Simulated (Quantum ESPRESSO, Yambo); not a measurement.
# AlAs (F-43m): Bethe-Salpeter spectra with Yambo, part 3 of 3

Wanted: excitons and ε₂ of AlAs (F-43m), with cost.

Quantum ESPRESSO 7.5 and Yambo 5.3.0; PBE and many-body steps on it, plane waves. Known limits of the many-body steps: not at the basis limit; exchange with frozen shells missing; no spin-orbit coupling; coarse k mesh; bindings not settled in the k mesh.

So far. Step 10 (Finite momentum (q 3)): The lowest state lies at 3.037 eV.

### 13. Empty states on the mesh, 6×6×6 mesh, 35 bands

This step: Quantum ESPRESSO 7.5; DFT, PBE, plane waves, norm-conserving pseudopotentials.

File pw.in:

```
&control
  calculation = 'nscf'
  prefix = 'x'
  outdir = 'o'
  pseudo_dir = 'pseudo'
/
&system
  ibrav = 0
  nat = 2
  ntyp = 2
  ecutwfc = 76.0
  nbnd = 35
  force_symmorphic = .true.
/
&electrons
  conv_thr = 1e-9
  electron_maxstep = 80
  diago_full_acc = .true.
  diago_thr_init = 5e-6
/
ATOMIC_SPECIES
  Al 26.982 Al.upf
  As 74.922 As.upf
CELL_PARAMETERS angstrom
  0.0000000000 2.8304000000 2.8304000000
  2.8304000000 0.0000000000 2.8304000000
  2.8304000000 2.8304000000 -0.0000000000
ATOMIC_POSITIONS crystal
  Al 0.0000000000 0.0000000000 0.0000000000
  As 0.2500000000 0.2500000000 0.2500000000
K_POINTS automatic
  6 6 6 0 0 0
```

Launch:

```
> OMP_NUM_THREADS=1 mpirun -n 8 pw.x -nk 4 -in pw.in > pw.out
```

Log:

```text
[banner, memory and clock lines left out]
Program PWSCF v.7.5 starts

     Atomic positions and unit cell read from directory:
     o/x.save/

     Message from routine setup:
     using ibrav=0 with symmetry is DISCOURAGED, use correct ibrav instead

     bravais-lattice index     =            0
     lattice parameter (alat)  =       7.5642  a.u.
     unit-cell volume          =     306.0343 (a.u.)^3
     number of atoms/cell      =            2
     number of atomic types    =            2
     number of electrons       =        18.00
[...]
42.9204  42.9205  42.9205

          k = 0.1179 0.1179-0.1179 (  3443 PWs)   bands (ev):

[...]
40.8928  40.8928  41.8095

          k = 0.2357 0.2357-0.2357 (  3428 PWs)   bands (ev):

[...]
20.4646  21.9068  21.9068  23.7187  24.2704  24.2704  27.6115  31.6998
    31.6998  31.8117  33.4099  33.4099  34.8781  34.8781  35.0958  37.0380
    39.5229  39.5230  40.1012

          k =-0.3536-0.3536 0.3536 (  3426 PWs)   bands (ev):

     [... further k-points ...]

     highest occupied, lowest unoccupied level (ev):     6.5055    7.9419

     XML data file, pseudopotentials, collected wavefunctions
```

Run time: 2.9 s. Hardware: 8 MPI ranks of Arm Neoverse V2, shared host; peak memory 0.4 GiB; 22 s of CPU time.

Numbers from this step:

```
gap                                                           : 1.436 eV
k of the valence top                                          : 0, 0, 0
k of the conduction bottom                                    : 0, -0.5, -0.5
least direct gap                                              : 2.045 eV
k points computed                                             : 16
lowest point of the top converged band, above the valence top : 31.90 eV
```

On this mesh the gap is 1.436 eV.

### 14. Conversion and set-up

This step: Yambo 5.3.0; conversion and set-up on PBE, plane waves, norm-conserving pseudopotentials.

Launch:

```
> (cd o/x.save; p2y > p2y.log; mv SAVE ../..); yambo > setup.log
```

Log:

```text
 Yambo, version 5.3.0

 [02] CORE Variables Setup
 =========================

  [02.01] Unit cells
  ==================

  Cell kind             :  FCC
  Atoms in the cell     :  Al  As
  number of Al atoms    :  1
  number of As atoms    :  1

  List of atomic masses
  Mass of Al    :  26.98200
  Mass of As    :  74.92200

  List of atomic coordinates    : [cc]
  Al1       :  0.000000  0.000000  0.000000  order 1
  As1       :  2.674340  2.674340  2.674340  order 2

  Alat factors          :  5.348681  5.348681  5.348681 [a.u.]
  Direct lattice volume :  306.0343 [a.u.]
[...]
Q [ 1]         [rlu]:  0.000000  0.000000  0.000000
 Q [ 2]         [rlu]: -0.79762E-17  0.59016E-17  0.16667
 Q [ 3]         [rlu]: -0.15952E-16  0.11803E-16  0.33333
[...]
Q [ 8]         [rlu]: -0.16211E-16  0.16667     -0.33333
 Q [ 9]         [rlu]: -0.11803E-16  0.16667     -0.16667
 Q [10]         [rlu]: -0.12963E-16  0.33333      0.33333
     [... 4 further rows ...]
 Q [15]         [rlu]:  0.166667  0.333333 -0.333333
 Q [16]         [rlu]:  0.166667 -0.500000 -0.333333

  [03.01] X indexes
  =================

   [03.01.01] Sigma indexes
   ========================

 [06] Game Over & Game summary
```

### 15. k mesh (6×6×6)

This step: Bethe-Salpeter equation on PBE with a scissors shift, plane waves, norm-conserving pseudopotentials.

File bse12.in:

```
optics
bss
bse
em1s
dipoles
rim_cut
RandQpts= 1000000
RandGvec= 1 RL
Chimod= "HARTREE"
BSKmod= "SEX"
BSEmod= "resonant"
BSSmod= "h"
BSENGexx= 30 Ry
BSENGBlk= 4 Ry
% BSEQptR
 1 | 1 |
%
% BSEBands
 7 | 13 |
%
% BEnRange
 0 | 6 | eV
%
% BDmRange
 0.1 | 0.1 | eV
%
BEnSteps= 121
% BLongDir
 1 | 0 | 0 |
%
% BndsRnXs
 1 | 35 |
%
NGsBlkXs= 4 Ry
% LongDrXs
 1 | 1 | 1 |
%
% KfnQP_E
 1.083 | 1.0 | 1.0 |
%
BSHayTrs= -0.02
```

Launch:

```
> OMP_NUM_THREADS=1 mpirun -n 8 yambo -F bse12.in -J bse12 -C bse12 > bse12.log
```

Log:

```text
 Yambo, version 5.3.0

 [02] CORE Variables Setup
 =========================

  [... cell, symmetries and grids as in the set-up ...]

  [02.05] Energies & Occupations
  ==============================

  [X] === General ===
  [X] Electronic Temperature                        :  0.000000  0.000000 [eV K]
  [X] Bosonic    Temperature                        :  0.000000  0.000000 [eV K]
  [X] Finite Temperature mode                       : no
  [X] El. density                                   :  0.39692E+24 [cm-3]
[...]
[BSE] WF phases found       :  64.99256 [o/o]

   [08.01.06] BSE solver(s) @q1
   ============================

   [08.01.07] Haydock Solver in the optics basis @q1 using the hermitian scheme
   ============================================================================

   Accuracy (requested)      : -0.020000 [o/o]

   [WARNING] [EPS_extend] Possible inaccuracy in the EPS prolungation

   [WARNING] [EPS_extend] Possible inaccuracy in the EPS prolungation

   [WARNING] [EPS_extend] Possible inaccuracy in the EPS prolungation

   [WARNING] [EPS_extend] Possible inaccuracy in the EPS prolungation
   Iterations                :   47

 [11] Game Over & Game summary
```

This step gave:

```
transitions in the window           : 2592
direct gap of the transition levels : 3.128 eV
```

### 16. The runs together

```
                                   run   mesh  transitions  broadening (eV)  direct gap (eV)  lowest state (eV)  binding (eV)  mesh cell's term (eV)  tallest peak (eV)  height
                              excitons  4×4×4          768              0.1            3.128              2.952         0.175                  0.201               3.80    93.8
                      levels from G0W0  4×4×4          768              0.1            3.128              2.953         0.175                  0.201               3.85    95.8
            triplet (no exchange term)  4×4×4          768              0.1            3.128              2.921         0.207                  0.201                  -       -
                   beyond Tamm-Dancoff  4×4×4          768              0.1            3.128              2.951         0.177                  0.201               3.80    89.9
                 finite momentum (q 2)  4×4×4          768              0.1                -              3.399             -                      -               5.75    15.8
                 finite momentum (q 3)  4×4×4          768              0.1                -              3.037             -                      -                  -       -
RPA with local fields (no direct term)  4×4×4          768              0.1            3.128                  -             -                      -               5.45    64.5
                        k mesh (6×6×6)  6×6×6         2592              0.1            3.128                  -             -                      -               4.85    57.3
```

### 17. What came out

| Quantity | Value |
| --- | --- |
| excitons | lowest state 2.952 eV (not settled in the k mesh) |
| levels from G0W0 | lowest state 2.953 eV (not settled in the k mesh) |
| triplet (no exchange term) | lowest state 2.921 eV (not settled in the k mesh) |
| beyond Tamm-Dancoff | lowest state 2.951 eV (not settled in the k mesh) |
| finite momentum (q 2) | lowest state 3.399 eV (not settled in the k mesh) |
| finite momentum (q 3) | lowest state 3.037 eV (not settled in the k mesh) |
| RPA with local fields (no direct term) | tallest peak 5.5 eV |
| k mesh (6×6×6) | tallest peak 4.8 eV |

**Reading.** On the 4×4×4 mesh the lowest exciton lies at 2.952 eV, 0.175 eV below the direct gap; one cell of the mesh carries a screened Coulomb term of 0.20 eV, so this binding is not shown settled. Levels from G0W0, against «excitons (4×4×4)»: the lowest state stays within 0.01 eV (keys changed: BEnSteps, BEnRange and KfnQP_E). Triplet (no exchange term), against «excitons (4×4×4)»: the lowest state moves by −0.031 eV (keys changed: BSENGexx, BEnSteps and BEnRange). Triplets are dark. Beyond Tamm-Dancoff, against «excitons (4×4×4)»: the lowest state stays within 0.01 eV (keys changed: BSEmod, BEnSteps and BEnRange). Finite momentum (q 2), against «excitons (4×4×4)»: the lowest state moves by +0.446 eV (keys changed: BSEQptR, BEnSteps and BEnRange). Finite momentum (q 3), against «excitons (4×4×4)»: the lowest state moves by +0.085 eV (keys changed: BSEQptR, BEnSteps and BEnRange). RPA with local fields (no direct term), against «excitons (4×4×4)»: the tallest peak goes from 3.80 eV to 5.45 eV (keys changed: BSKmod, BSSmod and BSHayTrs). k mesh (6×6×6), against «excitons (4×4×4)»: the tallest peak goes from 3.80 eV to 4.85 eV (keys changed: BndsRnXs, NGsBlkXs, BSENGBlk, BSSmod, BEnSteps, BEnRange, BSHayTrs and the mesh). A rigid shift treats all transitions alike. In the G0W0 table the openings from the upper filled bands to the empty bands at the same k run from +0.85 to +1.27 eV (median +1.13), where the shift is +1.08 eV, so peaks stand off by such differences. Lines within a few meV of each other can be one level split by numerical noise, or distinct levels. Screening is static and electronic alone, and only transitions inside the band window count. The 4×4×4 mesh is coarse for this cell, which bears on the long-range parts of exchange and screening. The norm-conserving file of at least one element keeps a d shell over frozen s and p shells of the same row. Exchange with those shells is missing from the self-energy, an error of 0.3 to 0.9 eV in cases checked, whose sign depends on which edge lies on those atoms. The many-body steps are scalar-relativistic: spin-orbit coupling is not in them.

[Paths, hosts, dates, memory and timing lines, banners, echoed tables and standing remarks are left out of the program output.]

[Logs are printed without paths, hosts, clocks, repeated set-up lines and the standing remarks that a program may print on its own settings, such as how far it seeks lower states.]

[Runs of the session that timed out or met a known fault of the program may be left out.]

[Hosts, paths, dates, database ids (printed as entryN), source tags and the programs' standing remarks are cut or masked in the printed files.]
